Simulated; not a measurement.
# Hyperfine shifts in MnGa2S4 from spin-polarised DFT

How far does Mn shift the 71Ga and 33S resonances of MnGa2S4 at 298 K?

Main program and level: unnamed code; DFT, PBEsol+U, plane-wave PAW, default files (PAW set soft_2), collinear spin, scalar-relativistic.

### 1. Starting point

Symmetry: I-4, No. 82, tetragonal system. Conventional cell: a = 5.453 Å, b = 5.453 Å, c = 10.287 Å, α = 90.00°, β = 90.00°, γ = 90.00°. Nearest to Ga lie 4 S at 2.29 Å. Mn has 4 S at 2.44 Å nearest. Nearest to S lie 2 Ga at 2.29 Å and 1 Mn at 2.44 Å. S has 2 Ga at 2.29 Å and 1 Mn at 2.44 Å nearest. Farther neighbours and most contacts between anions are not listed.

The cell is a computed entry of the Materials Project; it need not be the form that is stable at ambient conditions. The run's cell holds 14 atoms, a multiple of the primitive cell, so that one ion can be reversed against another. The atoms were relaxed beforehand at this level of theory at fixed cell, with all moments parallel.

### 2. The ferromagnetic state

The hyperfine field is read from the state with all Mn moments parallel, which stands for the saturated paramagnet. A Hubbard U holds the open shell closer to the ion than the plain functional does, which changes how much spin reaches the ligands.

Contents of input.yaml:

```yaml
crystal:
  lattice:
    - [10.90541098, 0.0, 0.0]
    - [0.0, 5.45270549, 0.0]
    - [-2.72635275, -2.72635275, 5.14362789]
  atoms:
    - { symbol: Ga, position: [0.2499999976, 0.4999999971, -8.6e-09] }
    - { symbol: Ga, position: [0.7499999976, 0.4999999971, -8.6e-09] }
    - { symbol: Ga, position: [0.1250000009, 0.7500000002, 0.5000000032] }
    - { symbol: Ga, position: [0.6250000009, 0.7500000002, 0.5000000032] }
    - { symbol: Mn, position: [0.375000002, 0.2500000005, 0.5000000072], spin: 5.0 }
    - { symbol: Mn, position: [0.875000002, 0.2500000005, 0.5000000072], spin: 5.0 }
    - { symbol: S, position: [0.1761273541, 0.8567007355, 0.2333886906] }
    - { symbol: S, position: [0.6761273541, 0.8567007355, 0.2333886906] }
    - { symbol: S, position: [0.3116560305, 0.6477452931, 0.7666113112] }
    - { symbol: S, position: [0.8116560305, 0.6477452931, 0.7666113112] }
    - { symbol: S, position: [0.0716496261, 0.1188660184, 0.7666113116] }
    - { symbol: S, position: [0.5716496261, 0.1188660184, 0.7666113116] }
    - { symbol: S, position: [0.4405669888, 0.3766879552, 0.2333886848] }
    - { symbol: S, position: [0.9405669888, 0.3766879552, 0.2333886848] }
magnetization:
  spin_polarized: true
kpoints:
  mp_grid: { grid: [2, 4, 4] }
scf:
  lower_state_search: "off"
  occupations: { method: fermi_dirac, width: 0.02 }
hamiltonian:
  xc: pbesol
  hubbard: [{ species: Mn, l: d, u_eff: 3.9 }]
output:
  efg:
    contact_densities: true
    quadrupole_moments_barn: { Ga: 0.107, Mn: 0.33, S: -0.0694 }
  forces: false
  write_density: true
  write_potential: true
  elf: true
  volumetric_format: npy
```

On the command line:

```sh
$ dft run input.yaml --threads 4 --pin off --max-ram 8192MiB --backend cpu --events-out ev --progress --plain --runs-dir out
```

Numbers of over 12 decimals in the logs are rounded to 6 here.

The program printed:

```text
[a pick of lines, long numbers rounded; other set-up, energy and force rows are left out]
Functional definition: PBEsol
Crystal: 14 atoms, lattice volume = 305.861 Å³
Basis set: ecut = 420 eV, 5985 PW (Γ)
Symmetry: 2 space group operations
Magnetic group: BNS 82.39 (UNI 699), of the structure as read, at distance tolerance 6.7e-5 Å
k-points: 20 of 32 (time reversal used)
Functional: x = pbesol(κ = 0.804, μ = 0.123457), c = pbesol(β = 0.046)
SCF iter   1: F=—  HF=-29798.473109 eV  |F-HF|=—  |Δ(HF+E_count)|=         —  Δρ=2.13e-2 (↑2.11e-2 ↓2.13e-2)  dr2=6.93e0  dr2_m=3.32e-2  M=10.000 μB ∫|m|=10.044 μB  β_m=0.30  ethr=3.10e-3  ⟨swp⟩=6.0  Hψ=12261  notcnv=0  defer=13
preconditioner: auto → Resta (q_TF=auto, 2.366 Å⁻¹)  ε∞=4.5  [insulator: Δε(μ)=2.173 eV  Ē_g=12.096 eV  σ=0.020 eV  W_gap=1.00  n_scr=68 (ndim 8)  ℏωp=22.7 eV  f_vac=0.000  D(μ)=0.00/eV (n_scr^D=0)  ε∞_Penn≈4.5]
SCF iter   2: F=—  HF=-29797.240333 eV  |F-HF|=—  |Δ(HF+E_count)|=    1.23e0  Δρ=1.44e-2 (↑1.24e-2 ↓1.44e-2)  dr2=2.54e0  dr2_m=2.09e-2  M=10.000 μB ∫|m|=10.081 μB  β_m=0.30  ethr=3.10e-3  ⟨swp⟩=3.1  Hψ=6102  notcnv=0  defer=403
SCF iter   3: F=—  HF=-29796.916480 eV  |F-HF|=—  |Δ(HF+E_count)|=   3.24e-1  Δρ=1.04e-2 (↑9.03e-3 ↓1.04e-2)  dr2=1.18e0  dr2_m=1.81e-2  M=10.000 μB ∫|m|=10.103 μB  β_m=0.62  ethr=1.95e-3  ⟨swp⟩=2.3  Hψ=3708  notcnv=0  defer=403
SCF iter   4: F=—  HF=-29796.739478 eV  |F-HF|=—  |Δ(HF+E_count)|=   1.77e-1  Δρ=2.16e-3 (↑2.05e-3 ↓2.16e-3)  dr2=5.25e-2  dr2_m=3.68e-4  M=10.000 μB ∫|m|=10.144 μB  β_m=0.61  ethr=9.06e-4  ⟨swp⟩=2.9  Hψ=5256  notcnv=0  defer=403
SCF iter   5: F=—  HF=-29796.738605 eV  |F-HF|=—  |Δ(HF+E_count)|=   8.73e-4  Δρ=1.09e-3 (↑1.09e-3 ↓8.17e-4)  dr2=1.01e-2  dr2_m=2.63e-4  M=10.000 μB ∫|m|=10.158 μB  β_m=0.69  ethr=4.04e-5  ⟨swp⟩=3.0  Hψ=6943  notcnv=0  defer=401
SCF iter   6: F=—  HF=-29796.741651 eV  |F-HF|=—  |Δ(HF+E_count)|=   3.05e-3  Δρ=2.35e-4 (↑2.32e-4 ↓2.35e-4)  dr2=8.61e-4  dr2_m=2.77e-6  M=10.000 μB ∫|m|=10.161 μB  β_m=0.82  ethr=7.80e-6  ⟨swp⟩=2.2  Hψ=5277  notcnv=0  defer=401
SCF iter   7: F=—  HF=-29796.742579 eV  |F-HF|=—  |Δ(HF+E_count)|=   9.29e-4  Δρ=1.33e-4 (↑1.33e-4 ↓8.14e-5)  dr2=1.36e-4  dr2_m=3.95e-6  M=10.000 μB ∫|m|=10.162 μB  β_m=0.80  ethr=6.63e-7  ⟨swp⟩=2.0  Hψ=5485  notcnv=0  defer=401
SCF iter   8: F=—  HF=-29796.742617 eV  |F-HF|=—  |Δ(HF+E_count)|=   3.80e-5  Δρ=6.85e-5 (↑6.85e-5 ↓5.70e-5)  dr2=3.34e-5  dr2_m=6.57e-7  M=10.000 μB ∫|m|=10.163 μB  β_m=0.77  ethr=1.04e-7  ⟨swp⟩=2.0  Hψ=5731  notcnv=0  defer=401
SCF iter   9: F=—  HF=-29796.742761 eV  |F-HF|=—  |Δ(HF+E_count)|=   1.44e-4  Δρ=2.27e-5 (↑2.27e-5 ↓1.66e-5)  dr2=3.63e-6  dr2_m=7.70e-8  M=10.000 μB ∫|m|=10.163 μB  β_m=0.85  ethr=2.57e-8  ⟨swp⟩=2.0  Hψ=5365  notcnv=0  defer=401
SCF iter  10: F=—  HF=-29796.742764 eV  |F-HF|=—  |Δ(HF+E_count)|=   3.02e-6  Δρ=4.24e-6 (↑4.24e-6 ↓3.41e-6)  dr2=1.80e-7  dr2_m=1.53e-9  M=10.000 μB ∫|m|=10.163 μB  β_m=0.93  ethr=2.80e-9  ⟨swp⟩=2.0  Hψ=5353  notcnv=0  defer=401
SCF iter  11: F=-29796.742765 eV  HF=-29796.742765 eV  |F-HF|=9.40e-9  |Δ(HF+E_count)|=   2.03e-7  Δρ=7.01e-7 (↑6.97e-7 ↓7.01e-7)  dr2=8.07e-9  dr2_m=9.49e-12  M=10.000 μB ∫|m|=10.163 μB  ethr=7.69e-11  ⟨swp⟩=10.2  Hψ=12174  notcnv=0
SCF 1 converged in 11 iterations: F = -29796.742765 eV  dr2 = 8.07e-9
SCF converged after 11 iterations
Magnetization: 10.0000 μB (70.0000 up, 60.0000 down)
Absolute magnetization: 10.1595 μB (∫|ρ↑−ρ↓|, with the PAW one-centre terms)
Per-site moments (μB) at R_I (Å): [(0.012191, 0.943614), (0.012191, 0.943614), (0.013175, 0.944530), (0.013175, 0.944530), (4.310325, 1.007842), (4.310325, 1.007842), (0.011653, 0.943614), (0.011653, 0.943614), (0.011653, 0.943614), (0.011653, 0.943614), (0.011653, 0.943614), (0.011653, 0.943614), (0.011653, 0.943614), (0.011653, 0.943614)]
Free energy (F): -29796.742765 eV
Fermi energy:    6.462940 eV
--- PAW observables at the nuclei: V_zz in 10²¹ V/m², potentials from the cell's mean, atoms counted from 1 ---
  atom   1  Ga V_zz =    +0.594904   η = 0.0000   by run symmetry: allowed   C_q = +1.5392 MHz
            electrostatic potential = -4128.327890 V   contact ρ = 187038.960921 e/Å³   contact ρ_s (e/Å³): all electrons +1.019444, valence +1.009294
  atom   2  Ga V_zz =    +0.594904   η = 0.0000   by run symmetry: allowed   C_q = +1.5392 MHz
            electrostatic potential = -4128.327890 V   contact ρ = 187038.960921 e/Å³   contact ρ_s (e/Å³): all electrons +1.019444, valence +1.009294
  atom   3  Ga V_zz =    -0.432315   η = 0.0000   by run symmetry: allowed   C_q = -1.1185 MHz
            electrostatic potential = -4128.307907 V   contact ρ = 187039.014341 e/Å³   contact ρ_s (e/Å³): all electrons +1.057267, valence +1.046645
  atom   4  Ga V_zz =    -0.432315   η = 0.0000   by run symmetry: allowed   C_q = -1.1185 MHz
            electrostatic potential = -4128.307907 V   contact ρ = 187039.014341 e/Å³   contact ρ_s (e/Å³): all electrons +1.057267, valence +1.046645
  atom   5  Mn V_zz =    +1.588370   η = 0.0000   by run symmetry: allowed   C_q = +12.6742 MHz
            electrostatic potential = -3025.038028 V   contact ρ = 87583.962976 e/Å³   contact ρ_s (e/Å³): all electrons -2.611139, valence +6.917426
  atom   6  Mn V_zz =    +1.588370   η = 0.0000   by run symmetry: allowed   C_q = +12.6742 MHz
            electrostatic potential = -3025.038028 V   contact ρ = 87583.962976 e/Å³   contact ρ_s (e/Å³): all electrons -2.611139, valence +6.917426
  atom   7  S  V_zz =    -9.568009   η = 0.7576   by run symmetry: allowed   C_q = +16.0559 MHz
            electrostatic potential = -1632.105758 V   contact ρ = 19700.614190 e/Å³   contact ρ_s (e/Å³): all electrons +0.296204, valence +0.296671
  atom   8  S  V_zz =    -9.568009   η = 0.7576   by run symmetry: allowed   C_q = +16.0559 MHz
            electrostatic potential = -1632.105758 V   contact ρ = 19700.614190 e/Å³   contact ρ_s (e/Å³): all electrons +0.296204, valence +0.296671
  atom   9  S  V_zz =    -9.568006   η = 0.7576   by run symmetry: allowed   C_q = +16.0559 MHz
            electrostatic potential = -1632.105770 V   contact ρ = 19700.614209 e/Å³   contact ρ_s (e/Å³): all electrons +0.296204, valence +0.296671
  atom  10  S  V_zz =    -9.568006   η = 0.7576   by run symmetry: allowed   C_q = +16.0559 MHz
            electrostatic potential = -1632.105770 V   contact ρ = 19700.614209 e/Å³   contact ρ_s (e/Å³): all electrons +0.296204, valence +0.296671
  atom  11  S  V_zz =    -9.567999   η = 0.7576   by run symmetry: allowed   C_q = +16.0559 MHz
            electrostatic potential = -1632.105762 V   contact ρ = 19700.614203 e/Å³   contact ρ_s (e/Å³): all electrons +0.296205, valence +0.296672
  atom  12  S  V_zz =    -9.567999   η = 0.7576   by run symmetry: allowed   C_q = +16.0559 MHz
            electrostatic potential = -1632.105762 V   contact ρ = 19700.614203 e/Å³   contact ρ_s (e/Å³): all electrons +0.296205, valence +0.296672
  atom  13  S  V_zz =    -9.567978   η = 0.7576   by run symmetry: allowed   C_q = +16.0559 MHz
            electrostatic potential = -1632.105769 V   contact ρ = 19700.614219 e/Å³   contact ρ_s (e/Å³): all electrons +0.296202, valence +0.296669
  atom  14  S  V_zz =    -9.567978   η = 0.7576   by run symmetry: allowed   C_q = +16.0559 MHz
            electrostatic potential = -1632.105769 V   contact ρ = 19700.614219 e/Å³   contact ρ_s (e/Å³): all electrons +0.296202, valence +0.296669
--- Band table (eV; the first three rows and the last of 40) ---
  k-point 0 ↑: bands = ["-75.6567", "-75.6567", "-44.5514", "-44.5514", "-44.5022", "-44.5022", "-44.5022", "-44.5022", "-9.1030", "-9.0968", "-9.0918", "-9.0866", "-9.0866", "-9.0505", "-8.9595", "-8.8987", "-8.8937", "-8.8762", "-8.8762", "-8.8702", "-8.8204", "-8.8184", "-8.8170", "-8.8098", "-8.7999", "-8.7975", "-8.7868", "-8.7843", "-7.9788", "-7.3406", "-6.7007", "-6.1574", "-6.0686", "-6.0415", "-6.0415", "-5 [...]
  k-point 1 ↑: bands = ["-75.6567", "-75.6567", "-44.5514", "-44.5514", "-44.5022", "-44.5022", "-44.5022", "-44.5022", "-9.1077", "-9.0914", "-9.0893", "-9.0893", "-9.0751", "-9.0493", "-8.9645", "-8.9473", "-8.8914", "-8.8699", "-8.8699", "-8.8686", "-8.8253", "-8.8184", "-8.8108", "-8.8097", "-8.8012", "-8.7975", "-8.7868", "-8.7839", "-7.7295", "-7.3609", "-6.5974", "-6.3391", "-6.3197", "-6.0612", "-6.0612", "-5 [...]
  k-point 2 ↑: bands = ["-75.6567", "-75.6567", "-44.5514", "-44.5514", "-44.5022", "-44.5022", "-44.5022", "-44.5022", "-9.1030", "-9.0968", "-9.0918", "-9.0918", "-9.0505", "-9.0375", "-9.0095", "-8.9595", "-8.8937", "-8.8702", "-8.8637", "-8.8637", "-8.8261", "-8.8184", "-8.8159", "-8.8098", "-8.7975", "-8.7927", "-8.7868", "-8.7867", "-7.3406", "-7.1516", "-7.0442", "-6.7007", "-6.1574", "-6.0809", "-6.0809", "-6 [...]
  k-point 19 ↓: bands = ["-70.8397", "-70.8397", "-39.8096", "-39.8096", "-39.7682", "-39.7682", "-39.7682", "-39.7682", "-9.1008", "-9.1008", "-9.0786", "-9.0786", "-9.0276", "-9.0276", "-8.9618", "-8.9618", "-8.8904", "-8.8904", "-8.8689", "-8.8689", "-8.8063", "-8.8063", "-8.8003", "-8.8003", "-8.7926", "-8.7926", "-8.7817", "-8.7817", "-7.1469", "-7.1469", "-6.5833", "-6.5833", "-6.2227", "-6.2227", "-5.9958", "- [...]
Occupation matrices written to <dir>
```

Run time: 37 s. Hardware: 4 threads of Arm Neoverse V1, shared host; peak memory 1.5 GiB.

The cell holds 10.00 μB on 2 Mn, so S = 2.50. The contact field is B = (2μ₀/3) μB ρ_s, 7.769 T for 1 e/Å³, and A_iso = γB/(2πS) sums over all ions. The valence part leaves out the polarisation of the shells that the files keep in the core (H has none; for Li and Na most or all inner electrons count as valence):

```csv
site,atom,atoms in cell,links to Mn,field (T),valence part (T),A_iso (MHz)
Ga(1),1,2,4 Mn through links of 105° (4),7.92,7.84,41.3
Ga(2),3,2,4 Mn through links of 109° (4),8.21,8.13,42.8
S,7,8,bonded to 1 Mn at 2.44 Å,2.30,2.30,3.01
```

Spin density in the ab plane at fractional z = 0.500, with atoms of Ga and Mn within 0.2 Å of it.

Ten even steps from '0' (0.0 e/Å³) to '9' (6.3 e/Å³), each cell a mean:
```
0000000000000000000000000000000
0000000000000000000000000000000
0000000000000000000000000000000
0000000000000000000000000000000
0000000000000000000000000000000
0000000000000000000000000000000
0000000000000000000000000000000
0000000000000000000000000000000
0000000000000000000000000000000
0000000000122000000000000013100
0000000000388200000000000159410
0000000000387200000000000159400
0000000000122000000000000012100
0000000000000000000000000000000
0000000000000000000000000000000
```
Columns run along a (10.9 Å), rows up along b (5.5 Å). Atoms in or near the plane, at fractional coordinates: Ga at (0.13, 0.75), Ga at (0.63, 0.75), Mn at (0.38, 0.25), Mn at (0.88, 0.25).

### 3. Spin flips

Above the ordering point the moments are not free: their couplings set the Weiss constant, which scales every shift. Reversing one ion measures these couplings, and shows at once how much of each shift that ion sends.

input.yaml: that of step 2 with these lines changed.

```diff
@@ -10,4 +10,4 @@
     - { symbol: Ga, position: [0.6250000009, 0.7500000002, 0.5000000032] }
-    - { symbol: Mn, position: [0.375000002, 0.2500000005, 0.5000000072], spin: 5.0 }
-    - { symbol: Mn, position: [0.875000002, 0.2500000005, 0.5000000072], spin: 5.0 }
+    - { symbol: Mn, position: [0.375000002, 0.2500000005, 0.5000000072], spin: -4.3 }
+    - { symbol: Mn, position: [0.875000002, 0.2500000005, 0.5000000072], spin: 4.3 }
     - { symbol: S, position: [0.1761273541, 0.8567007355, 0.2333886906] }
@@ -35,5 +35 @@
   forces: false
-  write_density: true
-  write_potential: true
-  elf: true
-  volumetric_format: npy
```

The program printed:

```text
[a pick of lines, long numbers rounded; other set-up, energy and force rows are left out]
[...]
atom   1  Ga V_zz =    +0.600643   η = 0.0050   by run symmetry: allowed   C_q = +1.5540 MHz
[...]
atom   2  Ga V_zz =    +0.600643   η = 0.0050   by run symmetry: allowed   C_q = +1.5540 MHz
[...]
atom   3  Ga V_zz =    -0.444521   η = 0.0256   by run symmetry: allowed   C_q = -1.1501 MHz
[...]
atom   4  Ga V_zz =    -0.444521   η = 0.0256   by run symmetry: allowed   C_q = -1.1501 MHz
[...]
atom   5  Mn V_zz =    +1.576311   η = 0.0015   by run symmetry: allowed   C_q = +12.5780 MHz
[...]
atom   6  Mn V_zz =    +1.576314   η = 0.0015   by run symmetry: allowed   C_q = +12.5780 MHz
[...]
atom   7  S  V_zz =    -9.576918   η = 0.7562   by run symmetry: allowed   C_q = +16.0709 MHz
[...]
atom   8  S  V_zz =    -9.576877   η = 0.7562   by run symmetry: allowed   C_q = +16.0708 MHz
[...]
atom   9  S  V_zz =    -9.580450   η = 0.7558   by run symmetry: allowed   C_q = +16.0768 MHz
[...]
atom  10  S  V_zz =    -9.580414   η = 0.7558   by run symmetry: allowed   C_q = +16.0767 MHz
[...]
atom  11  S  V_zz =    -9.570411   η = 0.7580   by run symmetry: allowed   C_q = +16.0600 MHz
[...]
atom  12  S  V_zz =    -9.570334   η = 0.7581   by run symmetry: allowed   C_q = +16.0598 MHz
[...]
atom  13  S  V_zz =    -9.562967   η = 0.7578   by run symmetry: allowed   C_q = +16.0475 MHz
[...]
atom  14  S  V_zz =    -9.563033   η = 0.7578   by run symmetry: allowed   C_q = +16.0476 MHz
[...]
Occupation matrices written to <dir>
```

Run time: 29 s. Hardware: 4 threads; peak memory 1.5 GiB.

(Continued in part 2 of 2.)

[Logs are printed without paths, hosts, clocks, repeated set-up lines and the standing remarks that a program may print on its own settings, such as how far it seeks lower states.]

[Hosts, paths, dates, database ids (printed as entryN), source tags and the programs' standing remarks are cut or masked in the printed files.]
